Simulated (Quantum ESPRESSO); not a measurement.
**La2O3 (P-3m1): cell and dielectric tensors by ph.x**

Aim: the relaxed cell of La2O3 (P-3m1) and its electronic and static dielectric tensors, which screen a charged defect from its periodic copies.

Program: Quantum ESPRESSO 7.5. Level of theory: Quantum ESPRESSO plane-wave DFT, PBEsol, GBRV 1.5 PBEsol potentials. Results are calculated unless marked as measured.

### Step 1. Set-up

The structure is trigonal, space group P-3m1 (No. 164). The conventional cell has a = 3.931 Å, b = 3.931 Å, c = 6.112 Å, α = 90.00°, β = 90.00°, γ = 120.00°. Nearest to La lie 7 O at 2.36 to 2.72 Å. O has 4 La at 2.36 to 2.44 Å nearest. Nearest to O lie 6 La at 2.72 Å. Farther neighbours and most contacts between anions are not listed.

### Step 2. Relaxing cell and atoms

Linear response needs a structure at rest, so cell and atoms are relaxed first, and a last SCF run takes the basis of the final cell.

File pw.in:

```
&CONTROL
  calculation = 'vc-relax'
  prefix = 'pwscf'
  outdir = './tmp'
  pseudo_dir = './pseudo'
  tprnfor = .true.
  tstress = .true.
  disk_io = 'low'
  nstep = 70
  forc_conv_thr = 0.00019
  etot_conv_thr = 0.0001
/
&SYSTEM
  ibrav = 0
  nat = 5
  ntyp = 2
  ecutwfc = 40
  ecutrho = 324
  nbnd = 24
  occupations = 'fixed'
/
&ELECTRONS
  conv_thr = 5d-09
  electron_maxstep = 100
  mixing_beta = 0.5
/
&IONS
  ion_dynamics = 'bfgs'
/
&CELL
  press_conv_thr = 0.3
/
ATOMIC_SPECIES
La   138.9055 la_pbesol_v1.uspp.F.UPF
O     15.9990 o_pbesol_v1.2.uspp.F.UPF
CELL_PARAMETERS angstrom
   3.9307779000    0.0000000000    0.0000000000
  -1.9653889000    3.4041535000    0.0000000000
   0.0000000000    0.0000000000    6.1119535000
ATOMIC_POSITIONS crystal
La     0.6666666700    0.3333333300    0.7537643200
La     0.3333333300    0.6666666700    0.2462356800
O      0.6666666700    0.3333333300    0.3541093500
O      0.3333333300    0.6666666700    0.6458906500
O      0.0000000000    0.0000000000    0.0000000000
K_POINTS automatic
8 8 5 0 0 0
```

Launch:

```sh
> OMP_NUM_THREADS=1 mpirun -n 4 pw.x -nk 4 -in pw.in > pw.out
```

What it wrote:

```text
[shortened: banners, details of potentials and solvers, and blank lines are left out]
     Message from routine setup:
     using ibrav=0 with symmetry is DISCOURAGED, use correct ibrav instead
     K-points division:     npool     =       4
     G-vector sticks info
     bravais-lattice index     =            0
     lattice parameter (alat)  =       7.4281  a.u.
     unit-cell volume          =     551.9049 (a.u.)^3
     number of atoms/cell      =            5
     number of atomic types    =            2
     number of electrons       =        40.00
     number of Kohn-Sham states=           24
     kinetic-energy cutoff     =      40.0000  Ry
     charge density cutoff     =     324.0000  Ry
     scf convergence threshold =      5.0E-09
     mixing beta               =       0.5000
     number of iterations used =            8  plain     mixing
     energy convergence thresh.=      1.0E-04
     force convergence thresh. =      1.9E-04
     press convergence thresh. =      3.0E-01
     Exchange-correlation= SLA  PW   PSX  PSC
                           (   1   4  10   8   0   0   0)
     nstep                     =           70
     crystal axes: (cart. coord. in units of alat)
               a(1) = (   1.000000   0.000000   0.000000 )
               a(2) = (  -0.500000   0.866025   0.000000 )
               a(3) = (   0.000000   0.000000   1.554897 )
     PseudoPot. # 1 for La read from file:
     la_pbesol_v1.uspp.F.UPF
     Pseudo is Ultrasoft + core correction, Zval = 11.0
[...]
PseudoPot. # 2 for O  read from file:
     o_pbesol_v1.2.uspp.F.UPF
     Pseudo is Ultrasoft + core correction, Zval =  6.0
[...]
atomic species   valence    mass     pseudopotential
     La               11.00   138.90550     La( 1.00)
     O                 6.00    15.99900     O ( 1.00)
     12 Sym. Ops., with inversion, found
     site n.     atom                  positions (alat units)
         1        La     tau(   1) = (   0.5000000   0.2886751   1.1720256  )
         2        La     tau(   2) = (   0.0000000   0.5773503   0.3828710  )
[...]
number of k points=    40
                       cart. coord. in units 2pi/alat
        k(    1) = (   0.0000000   0.0000000   0.0000000), wk =   0.0062500
        k(    2) = (   0.0000000   0.0000000   0.1286259), wk =   0.0125000
[...]
Dense  grid:    54367 G-vectors     FFT dimensions: (  45,  45,  72)
     Smooth grid:    18785 G-vectors     FFT dimensions: (  30,  30,  48)
     Check: negative core charge=   -0.000001
     starting charge      39.9412, renormalised to      40.0000
     Self-consistent Calculation
     iteration #  1     ecut=    40.00 Ry     beta= 0.50
     total energy              =    -301.19515743 Ry
     estimated scf accuracy    <       1.69613972 Ry
     iteration #  2     ecut=    40.00 Ry     beta= 0.50
[...]
[... 99 further cycles ...]
[...]
total energy              =    -301.89440713 Ry
     estimated scf accuracy    <          8.6E-11 Ry
     iteration # 20     ecut=    40.00 Ry     beta= 0.50
     End of self-consistent calculation
          k = 0.0000 0.0000 0.0000 (  2321 PWs)   bands (ev):
   -19.7257 -19.4495  -6.8962  -5.5538  -5.1204  -3.1381  -3.1381  -2.8757
    -2.8757  -2.7527  -1.9808   7.5579   7.5579   7.7902   7.7902   7.9282
[...]
k =-0.0000-0.0000 0.1300 (  2303 PWs)   bands (ev):
   -19.7006 -19.4767  -6.8291  -5.5541  -5.2402  -3.1159  -3.1159  -2.8987
    -2.8987  -2.6754  -1.9800   7.3878   7.3878   7.6222   7.9496   7.9496
[...]
[... the bands of further k-points are left out ...]
     highest occupied, lowest unoccupied level (ev):    10.0334   13.8950
!    total energy              =    -301.89440713 Ry
     estimated scf accuracy    <          1.9E-11 Ry
     The total energy is the sum of the following terms:
     one-electron contribution =     -23.38255287 Ry
     hartree contribution      =      38.56432460 Ry
     xc contribution           =    -119.77565871 Ry
     ewald contribution        =    -197.30052015 Ry
     convergence has been achieved in  20 iterations
     Forces acting on atoms (cartesian axes, Ry/au):
     atom    1 type  1   force =    -0.00000000   -0.00000000    0.00017956
     atom    2 type  1   force =     0.00000000    0.00000000   -0.00017956
[...]
Total force =     0.000255     Total SCF correction =     0.000002
          total   stress  (Ry/bohr**3)                   (kbar)     P=       -0.11
  -0.00000085   0.00000000   0.00000000           -0.12        0.00        0.00
   0.00000000  -0.00000085   0.00000000            0.00       -0.12        0.00
[...]
JOB DONE.
```

It took 3.9 min on 4 MPI ranks of Arm Neoverse V1, shared host; peak memory 0.9 GiB; 16 min of CPU time.

The volume goes from 81.78 to 80.04 Å³, a change of -2.1 %.

### Step 3. Response to a field and to displacements

After an SCF run on the relaxed cell, ph.x solves the response to a uniform field (electronic tensor, Born charges) and to each displacement at the zone centre; dynmat.x imposes the sum rule and adds the polar modes' share, which gives the static tensor.

File pw.in:

```
&CONTROL
  calculation = 'scf'
  prefix = 'pwscf'
  outdir = './tmp'
  pseudo_dir = './pseudo'
  tprnfor = .true.
  disk_io = 'low'
/
&SYSTEM
  ibrav = 0
  nat = 5
  ntyp = 2
  ecutwfc = 40
  ecutrho = 324
  nbnd = 24
  occupations = 'fixed'
/
&ELECTRONS
  conv_thr = 5d-09
  electron_maxstep = 100
  mixing_beta = 0.5
/
ATOMIC_SPECIES
La   138.9055 la_pbesol_v1.uspp.F.UPF
O     15.9990 o_pbesol_v1.2.uspp.F.UPF
CELL_PARAMETERS angstrom
   3.9098287901    0.0000000003    0.0000000000
  -1.9549143451    3.3860110384    0.0000000000
   0.0000000000    0.0000000000    6.0461695602
ATOMIC_POSITIONS crystal
La     0.6666666700    0.3333333300    0.7545565882
La     0.3333333300    0.6666666700    0.2454434118
O      0.6666666700    0.3333333300    0.3540057593
O      0.3333333300    0.6666666700    0.6459942407
O      0.0000000000    0.0000000000    0.0000000000
K_POINTS automatic
8 8 4 0 0 0
```

File ph.in:

```
dielectric tensors
&INPUTPH
  prefix = 'pwscf'
  outdir = './tmp'
  tr2_ph = 1d-15
  epsil = .true.
  trans = .true.
  fildyn = 'dyn'
  alpha_mix(1) = 0.5
/
0.0 0.0 0.0
```

File dynmat.in:

```
&INPUT
  fildyn = 'dyn'
  asr = 'crystal'
  lperm = .true.
/
```

Launch:

```sh
> OMP_NUM_THREADS=1 mpirun -n 4 pw.x -nk 4 -in pw.in > pw.out
> OMP_NUM_THREADS=1 mpirun -n 4 ph.x -nk 4 -in ph.in > ph.out
> OMP_NUM_THREADS=1 dynmat.x -in dynmat.in > dynmat.out
```

What it wrote:

```text
[shortened: banners, details of potentials and solvers, and blank lines are left out]
[banner, memory and clock lines left out]
     ./tmp/pwscf.save/
     IMPORTANT: XC functional enforced from input :
     Exchange-correlation= PBESOL
                           (   1   4  10   8   0   0   0)
     Any further DFT definition will be discarded
     Please, verify this is what you really want
     G-vector sticks info
     Check: negative core charge=   -0.000001
     Number and degeneracy of irreps per q-point
       N         xq(1)         xq(2)         xq(3)   N irreps
       1   0.000000000   0.000000000   0.000000000      10
        1   1   2   2   1   1   1   2   2   2
     Calculation of q =    0.0000000   0.0000000   0.0000000
     dielectric tensors
     bravais-lattice index     =            0
     lattice parameter (alat)  =       7.3885  a.u.
     unit-cell volume          =     540.1608 (a.u.)^3
     number of atoms/cell      =            5
     number of atomic types    =            2
     kinetic-energy cut-off    =      40.0000  Ry
     charge density cut-off    =     324.0000  Ry
     convergence threshold     =      1.0E-15
     beta                      =       0.5000
     number of iterations used =            4
     Exchange-correlation= PBESOL
                           (   1   4  10   8   0   0   0)
     crystal axes: (cart. coord. in units of alat)
               a(1) = (  1.0000  0.0000  0.0000 )
               a(2) = ( -0.5000  0.8660  0.0000 )
               a(3) = (  0.0000  0.0000  1.5464 )
     Atoms inside the unit cell:
     site n.  atom      mass           positions (alat units)
        1  La    138.9055   tau(    1) = (    0.50000    0.28868    1.16685  )
        2  La    138.9055   tau(    2) = (    0.00000    0.57735    0.37955  )
        3  O      15.9990   tau(    3) = (    0.50000    0.28868    0.54744  )
        4  O      15.9990   tau(    4) = (    0.00000    0.57735    0.99897  )
        5  O      15.9990   tau(    5) = (    0.00000    0.00000    0.00000  )
     Computing dynamical matrix for
                    q = (   0.0000000   0.0000000   0.0000000 )
     13 Sym.Ops. (with q -> -q+G )
     G cutoff =  448.0211  (  53057 G-vectors)     FFT grid: ( 45, 45, 72)
     G cutoff =  221.2450  (  18509 G-vectors)  smooth grid: ( 30, 30, 48)
     number of k points=    35
                       cart. coord. in units 2pi/alat
        k(    1) = (   0.0000000   0.0000000   0.0000000), wk =   0.0078125
[... left out ...]
     PseudoPot. # 1 for La read from file:
     la_pbesol_v1.uspp.F.UPF
     Pseudo is Ultrasoft + core correction, Zval = 11.0
[...]
PseudoPot. # 2 for O  read from file:
     o_pbesol_v1.2.uspp.F.UPF
     Pseudo is Ultrasoft + core correction, Zval =  6.0
[...]
Mode symmetry, D_3d (-3m)  point group:
     Electric field:
     Dielectric constant
     Born effective charges as d Force / d E
     Atomic displacements:
     There are   10 irreducible representations
     Representation     1      1 modes -  To be done
     Representation     2      1 modes -  To be done
     Representation     3      2 modes -  To be done
[... left out ...]
      Ez  (       -0.00000       -0.00000       -2.55737 )
           atom    5  O     Mean Z*:       -2.67014
      Ex  (       -2.71807        0.00000        0.00000 )
      Ey  (        0.00000       -2.71807        0.00000 )
      Ez  (       -0.00000        0.00000       -2.57429 )
          Effective charges Sum: Mean:        0.00772
              0.00759        0.00000       -0.00000
[... left out ...]
          Effective charges (d Force / dE) in cartesian axis with asr applied:
           atom    1  La    Mean Z*:        4.09011
      E*x (        4.21171       -0.00000       -0.00000 )
      E*y (       -0.00000        4.21171       -0.00000 )
      E*z (       -0.00000       -0.00000        3.84691 )
           atom    2  La    Mean Z*:        4.09011
      E*x (        4.21171       -0.00000       -0.00000 )
      E*y (       -0.00000        4.21171       -0.00000 )
      E*z (       -0.00000       -0.00000        3.84691 )
           atom    3  O     Mean Z*:       -2.75426
      E*x (       -2.85192        0.00000        0.00000 )
      E*y (        0.00000       -2.85192        0.00000 )
      E*z (        0.00000        0.00000       -2.55896 )
           atom    4  O     Mean Z*:       -2.75426
      E*x (       -2.85192        0.00000        0.00000 )
      E*y (        0.00000       -2.85192        0.00000 )
      E*z (       -0.00000        0.00000       -2.55896 )
           atom    5  O     Mean Z*:       -2.67169
      E*x (       -2.71959        0.00000        0.00000 )
      E*y (        0.00000       -2.71959        0.00000 )
      E*z (        0.00000        0.00000       -2.57589 )
     Representation #   1 mode #   1
     Self-consistent Calculation
[... left out ...]
     Self-consistent Calculation
[... left out ...]
     Self-consistent Calculation
[... left out ...]
          Dielectric constant in cartesian axis
          (       4.877594076      -0.000000057      -0.000000000 )
          (      -0.000000057       4.877594117       0.000000000 )
          (       0.000000000      -0.000000000       4.807244871 )
[... left out ...]
     freq (    1) =       0.184231 [THz] =       6.145285 [cm-1]
     freq (    2) =       0.184231 [THz] =       6.145285 [cm-1]
     freq (    3) =       0.226007 [THz] =       7.538793 [cm-1]
     freq (    4) =       3.115668 [THz] =     103.927504 [cm-1]
     freq (    5) =       3.115668 [THz] =     103.927505 [cm-1]
     freq (    6) =       5.651165 [THz] =     188.502564 [cm-1]
     freq (    7) =       5.651165 [THz] =     188.502567 [cm-1]
     freq (    8) =       5.769007 [THz] =     192.433370 [cm-1]
     freq (    9) =       5.878668 [THz] =     196.091250 [cm-1]
     freq (   10) =      10.968195 [THz] =     365.859604 [cm-1]
     freq (   11) =      10.968195 [THz] =     365.859610 [cm-1]
     freq (   12) =      11.741519 [THz] =     391.654924 [cm-1]
     freq (   13) =      11.969842 [THz] =     399.270963 [cm-1]
     freq (   14) =      11.969843 [THz] =     399.270969 [cm-1]
     freq (   15) =      13.165662 [THz] =     439.159218 [cm-1]
[... left out ...]
     freq (   1-   2) =          6.1  [cm-1]   --> E_u  L_3'       I
     freq (   3-   3) =          7.5  [cm-1]   --> A_2u L_2'       I
     freq (   4-   5) =        103.9  [cm-1]   --> E_g  L_3        R
     freq (   6-   7) =        188.5  [cm-1]   --> E_u  L_3'       I
     freq (   8-   8) =        192.4  [cm-1]   --> A_1g L_1        R
     freq (   9-   9) =        196.1  [cm-1]   --> A_2u L_2'       I
     freq (  10-  11) =        365.9  [cm-1]   --> E_u  L_3'       I
     freq (  12-  12) =        391.7  [cm-1]   --> A_1g L_1        R
     freq (  13-  14) =        399.3  [cm-1]   --> E_g  L_3        R
     freq (  15-  15) =        439.2  [cm-1]   --> A_2u L_2'       I
```

The job ended after 14 min (4 MPI ranks; peak memory 0.83 GiB).

dynmat.x ends with

```
# mode   [cm-1]    [THz]      IR
    1     -0.00   -0.0000    0.0000
    2     -0.00   -0.0000    0.0000
    3      0.00    0.0000    0.0000
    4    103.93    3.1157    0.0000
    5    103.93    3.1157    0.0000
    6    188.79    5.6598   23.7130
    7    188.79    5.6598   23.7130
    8    192.43    5.7690    0.0000
    9    195.65    5.8655   30.4645
   10    365.51   10.9577   16.3024
   11    365.51   10.9577   16.3024
   12    391.65   11.7415    0.0000
   13    399.27   11.9698    0.0000
   14    399.27   11.9698    0.0000
   15    439.02   13.1614    2.9053

Electronic dielectric permittivity tensor (relative, adimensional)
         4.877594   -0.000000    0.000000
        -0.000000    4.877594   -0.000000
        -0.000000    0.000000    4.807245

 ... with zone-center polar mode contributions
        25.857027   -0.000000    0.000000
        -0.000000   25.857026   -0.000000
         0.000000   -0.000000   26.414788
```

Electronic dielectric tensor:

```
4.88 0.00 0.00
0.00 4.88 0.00
0.00 0.00 4.81
```

Static dielectric tensor:

```
25.86  0.00  0.00
 0.00 25.86  0.00
 0.00  0.00 26.41
```

Optical modes at the zone centre without the long-range field (cm⁻¹): 104, 104, 189, 189, 192, 196, 366, 366, 392, 399, 399, 439.

### Step 4. Summary of results

| Quantity | Value |
| --- | --- |
| electronic dielectric constant, mean | 4.85 |
| static dielectric constant, mean | 26.04 |
| lowest optical mode | 104 cm⁻¹ |
| highest optical mode without the long-range field | 439 cm⁻¹ |

In words: The electrons alone screen by 4.85 on average and the ions raise this to 26.04, so the ions give 81 % of the static constant. All optical modes are real, so the cell is stable against zone-centre distortions; other wavevectors weren't tested. A semilocal functional tends to give too large an electronic constant, the mesh wasn't converged for it, and all is harmonic and at 0 K.

[Logs are printed without paths, hosts, clocks, repeated set-up lines and the standing remarks that a program may print on its own settings, such as how far it seeks lower states.]

[Hosts, paths, dates, database ids (printed as entryN), source tags and the programs' standing remarks are cut or masked in the printed files.]
